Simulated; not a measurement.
## TlCl (Pm-3m): vibrational entropy S against temperature, fitted and tested on a withheld row

The database entry behind the starting cell differs from later determinations by our own check (0.1 to 0.3 % short, probably kX units), so it need not match the best structure at ambient conditions.

System: TlCl (Pm-3m), 1 Tl and 1 Cl in the cell. Cell as run: a = 3.694, b = 3.694, c = 3.694 Å, angles 90.0, 90.0, 90.0°, 2 atoms. From the study “TlCl (Pm-3m): from the cell to its phonons”.

Method: DFT LDA, scalar-relativistic, plane waves, PAW; PAW set soft_1. Settings shared by all rows: cutoff 420 eV, 12×12×12 k-mesh, 4×4×4 q-mesh, fixed occupations, PAW set soft 1. Without the field, the optical modes at Γ form one degenerate level at 64 cm⁻¹. With the macroscopic field of the longitudinal modes the top of the zone-centre spectrum lies at 168 cm⁻¹, against 64 cm⁻¹ without it. Spin-orbit coupling is left out, which can matter for the heavy elements here. These are harmonic frequencies at zero temperature: anharmonic shifts, linewidths and thermal expansion are left out.

Harmonic thermodynamic functions per atom, from the density of states. Interpolated from a 4×4×4 q mesh.

Computed values, one withheld:

```csv
temperature (K),vibrational entropy S (J/mol-atom/K)
0,0.00
50,14.97
100,28.53
200,44.65
300,54.53
400,61.62
500,67.15
600,?
700,75.51
800,78.83
900,81.76
1000,84.38
```

Q: What vibrational entropy S should the row at temperature = 600 K hold? Fit a suitable law to the other rows.

**Law.** At high temperature the harmonic entropy is S = 3R [ln(T/θ₀) + 1] + b/T², with kθ₀ the geometric mean of ħω, so S − 3R ln T is a straight line in 1/T² (3R = 24.943 J/(mol K), T in K). Only rows from 300 K up are used. In symbols, S − 3R ln T = c0 + c1 (10⁴/T²), with vibrational entropy S in J/mol-atom/K.

**Fit.** Least squares on 7 rows: the means are 0.0388556 for 10⁴/T² and -87.8677 for S − 3R ln T; the sums about the means are Sxx = 0.00819644 and Sxy = 0.0143398. So c1 = Sxy/Sxx = 1.7495 and c0 = -87.8677 − c1 × 0.0388556 = -87.9356.

```csv
temperature (K),10⁴/T²,S − 3R ln T,computed,fit,computed − fit
300,0.11111,-87.7417,54.53,54.531,-0.001
400,0.0625,-87.8275,61.62,61.621,-0.001
500,0.04,-87.8635,67.15,67.148,0.002
700,0.020408,-87.8962,75.51,75.506,0.004
800,0.015625,-87.9069,78.83,78.829,0.001
900,0.012346,-87.9149,81.76,81.761,-0.001
1000,0.01,-87.9229,84.38,84.385,-0.005
```

The intercept is 3R (1 − ln θ₀), so θ₀ = exp(1 − c0/3R) = 92.3 K, or 64.2 cm⁻¹.

**Prediction.** At temperature = 600 K, 10⁴/T² = 0.027778, the fit gives S − 3R ln T = -87.8870, so the law predicts 71.674 J/mol-atom/K. The computed value is 71.67 J/mol-atom/K, within one unit of its last digit of the prediction. The row lies between fitted rows, so this is an interpolation.

Run time: 3.5 min on 4 threads of Arm Neoverse V2, shared host (DFPT phonons, LDA, TlCl, 2 atoms, k-mesh 12×12×12, cutoff 420 eV, q-mesh 4×4×4).

[Logs are printed without paths, hosts, clocks, repeated set-up lines and the standing remarks that a program may print on its own settings, such as how far it seeks lower states.]

[Hosts, paths, dates, database ids (printed as entryN), source tags and the programs' standing remarks are cut or masked in the printed files.]
